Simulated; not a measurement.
# The substitutional impurity Rb_Al in AlN (P6_3mc) at charge −2, part 2 of 2

One charge state (−2) of a substitutional impurity in AlN (P6_3mc), run in a cell of 72 host atoms with 1 Al taken out and 1 Rb put in.

Plane-wave PAW DFT, r2SCAN; relaxation and single points of a defect supercell at fixed charge in a uniform background.

So far: The starting structure; Geometry, r2SCAN.

## Step 2: Geometry, r2SCAN (continued)

Level of this step: plane-wave PAW DFT, r2SCAN; relaxation of all atoms of a defect supercell at fixed charge in a uniform background; PAW set soft_1.

The steps of the relaxation:

```
step  energy less that of the first step (eV)  largest force component (eV/Å)
   1                                   0.0000                         13.8471
   2                                  -8.8564                          7.7042
   3                                 -13.0371                          2.8322
   4                                 -14.1965                          0.7953
   5                                 -14.3894                          0.8260
   6                                 -14.4441                          0.3738
   7                                 -14.4511                          0.2797
   8                                 -14.4561                          0.0549
   9                                 -14.4563                          0.0267
  10                                 -14.4565                          0.0050
```

The atoms that moved most (Å, from the sites as typed, ahead of the random displacement, the mean shift of all atoms taken out):

```
atom      dx      dy      dz  length
 N40   0.001  -0.001   0.802   0.802
 N43  -0.003   0.369  -0.215   0.427
 N11  -0.321  -0.181  -0.215   0.426
 N35   0.317  -0.183  -0.216   0.425
Rb34   0.008  -0.004   0.248   0.248
Al38   0.000   0.000  -0.199   0.199
 N15  -0.107  -0.058   0.119   0.171
 N47  -0.004   0.122   0.119   0.170
```

The largest force component ends at 0.0050 eV/Å, within the tolerance of 0.02 eV/Å. The energy fell by 14.46 eV, counted from the randomly displaced start.

Neighbours of Rb34 at the end:

```
atom  distance (Å)
 N35         2.394
 N11         2.409
 N43         2.409
 N40         2.454
Al37         3.013
Al45         3.021
Al13         3.022
Al58         3.122
Al26         3.122
Al66         3.127
 Al2         3.128
Al42         3.136
Al10         3.136
```

## Step 3: Single point on the relaxed structure

Defect states can disperse in a cell of this size, so the energy is taken again at a 2×2×2 shifted mesh, on the relaxed structure. This run also reports how far each state near the gap is spread.

The sampling is now a 2×2×2 shifted mesh.

qm2.point/input.yaml reads:

```yaml
crystal:
  checkpoint: "../qm2.relax.run"
  host: checkpoint
total_charge: -2
basis:
  ecutwfc: 500
  xc_grid: 2
hamiltonian:
  xc: r2scan
  pseudopotentials: { kind: paw, paw: { folder: soft_1 } }
kpoints:
  mp_grid: { grid: [2, 2, 2], shift: [0.5, 0.5, 0.5] }
scf:
  occupations: { method: fermi_dirac, width: 0.01 }
  max_iter: 60
output:
  forces: true
  eigenvalues: true
  charged_corrections:
    epsilon: [4.49, 4.49, 4.72]
    static_epsilon: [8.15, 8.15, 9.65]
    defect_position: [0.444444, 0.555556, 0.499602]
  eigenstates: { localisation: true }
  populations: true
  band_densities: [{ bands: [v1, v1] }, { bands: [c1, c1] }]
  write_density: true
  write_potential: true
  volumetric_format: npy
checkpoint:
  read: "../qm2.relax.run"
  write: "../qm2.point.run"
  compress: false
  write_wavefunctions: false
  write_every: 100000
```

Launch:

```console
> dft run input.yaml --threads 4 --pin off --max-ram 15073MiB --backend cpu --events-out ev --progress --plain --runs-dir out
```

Numbers of over 12 decimals in the logs are rounded to 6 here.

The log of the run:

```text
[...]
crystal.checkpoint: the structure is that of <dir>, a `relax` run, at its step 10: its result, under r2scan at a charge of -2 e; 72 atoms read, 0 with a starting moment; crystal.structure_sha256 for this input is
[...]
Crystal: 72 atoms, lattice volume = 748.907 Å³
Basis set: ecut = 500 eV, 18913 PW (Γ), exchange–correlation on 144×144×150 points (8 copies of the dense FFT grid, shifted against one another)
Bands: 220, of which v1, the nominal top of the filled ones, is band 148 counted from 1 (147 counted from 0)
Symmetry: 1 space group operations
[...]
k-points: 4 of 8 (time reversal used)
[...]
SCF iter   6: F=-36135.141165 eV  HF=-36135.141165 eV  |F-HF|=7.64e-9  |Δ(HF+E_count)|=   3.70e-7  Δρ=2.58e-6  dr2=3.63e-8  dr2_τ=4.01e-9  ethr=3.38e-11  ⟨swp⟩=15.2  Hψ=7213  notcnv=0
SCF 1 converged in 6 iterations: F = -36135.141165 eV  dr2 = 3.63e-8
[...]
SCF converged after 6 iterations
Free energy (F): -36135.141165 eV
[...]
Internal energy: -36135.141165 eV  (E = F + TS)
E sigma→0 (E₀):  -36135.141165 eV
Fermi energy:    10.570729 eV
[...]
--- Forces (eV/Å), atoms counted from 1 ---
  atom   1  Al     0.01704847    -0.01781135    -0.02769026
  atom   2  Al    -0.01390562     0.01511202    -0.01028818
  [... 7 atoms left out ...]
  atom  10  Al    -0.03784599     0.01005397    -0.00077104
  atom  11  N      0.05272993    -0.02525961     0.03416510
  [... 14 atoms left out ...]
  atom  26  Al    -0.01777040     0.01761294    -0.02760799
  [... 7 atoms left out ...]
  atom  34  Rb    -0.09470335     0.05473282    -0.10499645
  atom  35  N      0.09325488    -0.05032563     0.00878330
  [... 4 atoms left out ...]
  atom  40  N     -0.04842618     0.02714157     0.09618459
  [... 1 atom left out ...]
  atom  42  Al    -0.02691058     0.02322300    -0.00044808
  atom  43  N      0.04582529    -0.03554904     0.03558323
  [... 22 atoms left out ...]
  atom  66  Al    -0.02146612     0.00529390    -0.01297541
  [... 6 atoms left out ...]
  max |Σ_I F_I| component: 4.73e-2 eV/Å
[...]
F Makov-Payne    = n/a  (the rows are of the electrons' constant alone; dft place-levels tells what screens the charge)
[...]
--- Band table (eV) ---
[...]
[... further k-points left out ...]
--- Löwdin populations: 72 sites ---
  site symbol       q [e]
     0     Al      1.8771
     1     Al      1.9113
  [... 7 atoms left out ...]
     9     Al      1.9108
    10      N      6.1886
  [... 14 atoms left out ...]
    25     Al      1.9114
  [... 7 atoms left out ...]
    33     Rb      7.9292
    34      N      6.1900
  [... 4 atoms left out ...]
    39      N      6.1529
  [... 1 atom left out ...]
    41     Al      1.9109
    42      N      6.1886
  [... 22 atoms left out ...]
    65     Al      1.9114
  [... 6 atoms left out ...]
  spilling = 0.008965 (of n_electrons = 296.000000)
--- Band densities, each state counted as filled ---
  window                                       electrons  max residual (eV)  cut levels
  bands: [v1, v1]                               2.000000             2.4e-9           0
  bands: [c1, c1]                               2.000000             8.1e-5           0
```

The job ended after 92 s (4 threads of Arm Neoverse V1, shared host; peak memory 4 GiB).

Under r2SCAN at a 2×2×2 shifted mesh the largest force component on this structure is 0.10 eV/Å, so it isn't at rest in these settings.

From eigenstates.tsv, first k-point; energies on the run's zero. The participation number counts the atoms that a state is spread over, of 72; bands count from 0.

```
spin  band  energy (eV)  occupation  participation  largest share on  share
both   142        6.975        2.00           18.6               N43   0.13
both   143        7.003        2.00           21.3               N36   0.13
both   144        7.599        2.00            5.6               N40   0.39
both   145        8.005        2.00            6.7               N11   0.23
both   146        8.453        2.00            6.7               N43   0.26
both   147        8.531        2.00            5.5               N35   0.36
both   148       12.927        0.00           48.9              Al21   0.04
both   149       13.086        0.00           53.7              Al53   0.04
both   150       13.164        0.00           59.0               N64   0.03
both   151       13.250        0.00           62.6              Al18   0.03
both   152       13.372        0.00           61.6              Al22   0.03
```

Under r2SCAN at the first k-point of a 2×2×2 shifted mesh, the highest filled state is spread over 5 of 72 atoms, and the lowest empty one, 4.40 eV above it, is spread over 49 of 72 atoms.

Valence electrons by atom (Löwdin), nearest atoms first, with the excess over far atoms of the same element, which can also hold differences between inequivalent host sites (the log counts sites from 0):

```
atom  distance from the centre (Å)  electrons  excess
Rb34                          0.25      7.929       -
 N11                          2.30      6.189   0.101
 N35                          2.31      6.190   0.103
 N43                          2.31      6.189   0.101
 N40                          2.70      6.153   0.065
Al10                          3.11      1.911   0.036
 Al2                          3.11      1.911   0.037
Al42                          3.11      1.911   0.036
```

Smooth density of the highest filled band in the ac plane at fractional y = 0.556, through the centre, with atoms of Al and N and Rb within 0.45 Å of it.

Ten steps, logarithmic in the rise over the least value, from '0' (0.00 × 1e-2 Å⁻³) to '9' (4.07 × 1e-2 Å⁻³), each cell a mean:
```
00000000000000000000000000
00000000000000000000000000
00000000000000000000000000
00000000000122100000000000
00000000123354210000000000
01221000135544210001211000
01321000013311000001321000
01342000010011110013420000
01342001344234431002320000
00110112578568742101100000
11002344589789854321001100
43113566678689766642014312
54203688753155578751035523
54113589863103688741124423
32122268764114677522113312
11011146653013565311001101
11100024431001343200001000
12443222100011112123431000
02575310134465310236631000
02554200247676420124542000
13541000245444310001442100
13321000122101100001232100
11110000001000000000111000
00000000000000000000000000
```
Columns run along a (9.3 Å), rows up along c (10.0 Å). Atoms in or near the plane, at fractional coordinates: Al at (0.11, 0.50), N at (0.11, 0.19), Al at (0.11, 0.00), N at (0.11, 0.69), Rb at (0.45, 0.52), N at (0.45, 0.18), Al at (0.44, 0.98), N at (0.44, 0.77), Al at (0.78, 0.50), N at (0.79, 0.19), Al at (0.78, 0.00), N at (0.78, 0.69).

Smooth density of the lowest empty band in the ac plane at fractional y = 0.556, through the centre, with atoms of Al and N and Rb within 0.45 Å of it.

Values in units of 1e-2 Å⁻³, 13 rows by 16 columns, each cell a mean:
```
0.2 0.2 0.2 0.1 0.0 0.0 0.0 0.0 0.1 0.1 0.0 0.1 0.1 0.1 0.1 0.2
0.6 0.5 0.4 0.2 0.1 0.1 0.1 0.0 0.1 0.1 0.2 0.2 0.3 0.3 0.4 0.6
0.9 0.2 0.2 0.2 0.3 0.2 0.4 0.7 0.3 0.3 0.3 0.1 0.1 0.3 1.3 2.0
0.3 2.4 1.8 0.2 0.4 0.3 0.5 1.0 0.2 0.4 0.3 0.5 2.1 0.8 0.8 1.2
0.1 1.1 0.6 0.3 0.7 0.4 0.2 0.2 0.2 0.6 0.6 0.4 1.0 0.5 0.2 0.3
0.3 0.1 0.2 0.5 0.5 0.3 0.3 0.5 0.2 0.3 0.5 0.3 0.1 0.1 0.3 0.4
0.2 0.1 0.1 0.2 0.1 0.1 0.3 0.2 0.3 0.1 0.2 0.1 0.0 0.1 0.2 0.2
0.1 0.1 0.1 0.0 0.0 0.0 0.1 0.0 0.0 0.0 0.0 0.1 0.1 0.1 0.0 0.0
0.2 0.1 0.1 0.1 0.1 0.1 0.0 0.0 0.1 0.1 0.1 0.1 0.1 0.1 0.1 0.2
0.1 0.2 0.2 0.1 0.2 0.1 0.1 0.1 0.1 0.1 0.2 0.1 0.3 0.2 0.1 0.2
0.2 1.3 0.8 0.1 0.1 0.1 0.6 1.1 0.3 0.1 0.1 0.3 1.2 0.6 0.1 0.1
0.2 0.3 0.2 0.1 0.1 0.1 0.1 0.2 0.1 0.1 0.1 0.1 0.3 0.2 0.2 0.3
0.6 0.1 0.1 0.1 0.1 0.1 0.1 0.0 0.1 0.2 0.2 0.1 0.0 0.2 0.5 0.7
```
Columns run along a (9.3 Å), rows up along c (10.0 Å). Atoms in or near the plane, at fractional coordinates: Al at (0.11, 0.50), N at (0.11, 0.19), Al at (0.11, 0.00), N at (0.11, 0.69), Rb at (0.45, 0.52), N at (0.45, 0.18), Al at (0.44, 0.98), N at (0.44, 0.77), Al at (0.78, 0.50), N at (0.79, 0.19), Al at (0.78, 0.00), N at (0.78, 0.69).

Electrostatic potential energy in the ac plane at fractional y = 0.556, through the centre, with atoms of Al and N and Rb within 0.45 Å of it. With pseudopotentials it is smooth inside the atoms' cores, unlike the true potential.

Values in eV, 13 rows by 16 columns, each cell a mean:
```
  0  -1  -2   3   9   4  -1   5  -3   8   8  -1   0  -3   5   9
  9   6   7   9   9   9   4   1   7   9   9   8   6   8  10  10
  7   9   9   6   1   5 -15 -30  -1   3   2   8   9   9   5   2
  4 -24 -23   4   3   6  -5 -17   3   4   4  -5 -30 -10   3   0
  7 -17 -16   8   9   9   6   4   8   9  10   0 -23  -5   9   9
  4  -2  -2   5   9   3 -28 -37 -15   7   9   1  -2  -1   8  10
 -2   7   5   0  10   3 -32 -41 -17   8   7  -3  11   0   4   9
  6  -1   0   8  12  11   6   3   8  12  11   4  -1   1   9  10
  9  10  10  10   9  10  11  12  11   9   9  11  10  10   8   7
  5  -3   1   6   0   5   4  -1   7   1   2   6  -4   2   2  -2
  2 -34 -27   5   5   7 -20 -37  -3   6   6  -4 -37 -20   7   6
  7  -5  -2   9  10  10   3  -4   8  11  10   5  -6   1   9  10
 -3   5   1   1  10   5  -2   1  -1   9   8  -3   6  -1   3   8
```
Columns run along a (9.3 Å; values clipped at the 3rd and 97th percentile), rows up along c (10.0 Å). Atoms in or near the plane, at fractional coordinates: Al at (0.11, 0.50), N at (0.11, 0.19), Al at (0.11, 0.00), N at (0.11, 0.69), Rb at (0.45, 0.52), N at (0.45, 0.18), Al at (0.44, 0.98), N at (0.44, 0.77), Al at (0.78, 0.50), N at (0.79, 0.19), Al at (0.78, 0.00), N at (0.78, 0.69).

From the caveats of place-levels on the r2SCAN run of this state at a 2×2×2 shifted mesh, each cut to its opening words:

- charge −2: it parts from the run at its places by a charge that spreads by about 1.5 Å along one vector (1.4 Å or more is wide), by its potential at epsilon [4.49, 4.49, [...]
- charge −2: the far atoms show a dipole or second moment of the defect's charge, for which the correction takes or leaves out 0.124 eV: further moments aren't read, and [...]

## Step 4: What came out

```
charge                                                                 : −2
total moment                                                           : none, the run has no spin polarisation
energy gained in the first finished relaxation of this state as set up : 14.46 eV, from the randomly displaced start
largest displacement from the ideal sites                              : 0.80 Å
neighbours of Rb34                                                     : N 2.39, N 2.41, N 2.41, N 2.45, Al 3.01, Al 3.02, Al 3.02 Å
move of Rb34 off its site                                              : 0.25 Å
highest filled state at the first k-point                              : spread over 5 of 72 atoms
lowest empty state at the first k-point                                : 4.40 eV above it, spread over 49 of 72 atoms
```

What this shows: At charge −2 the cell relaxes by 14.46 eV from its start (a figure that depends in part on that start) in its first finished relaxation; after the last one (r2SCAN) atoms stand up to 0.80 Å from the ideal sites; at the first k-point the highest filled state is spread over 5 of 72 atoms and the lowest empty one lies 4.40 eV above it. place-levels (r2SCAN) holds charge −2 at 0 μB, and puts (−1/−2) at 2.16 eV above the valence top, with a gap of 4.88 eV. The energy fell by 14.456 eV from the randomly displaced start; against the sites as typed, N40 ends farthest off, by 0.80 Å, once the mean shift is taken out. Against a neutral run at the same places, place-levels reads the difference in charge as wide (1.54 Å where it is widest against the cell, wide from 1.40 Å); the carrier so read can be that of either run. Limits: r2SCAN makes the gap too small and tends to spread out bound carriers; force components of up to 0.10 eV/Å remain in a run at the final settings.

[Logs are printed without paths, hosts, clocks, repeated set-up lines and the standing remarks that a program may print on its own settings, such as how far it seeks lower states.]

[Hosts, paths, dates, database ids (printed as entryN), source tags and the programs' standing remarks are cut or masked in the printed files.]

[A defect's name tells the site on which it was built; relaxed atoms can leave that site.]

[For some hosts the program warned that the k-mesh of the response run may be too coarse for force constants and the static dielectric constant; such warnings are not shown here.]
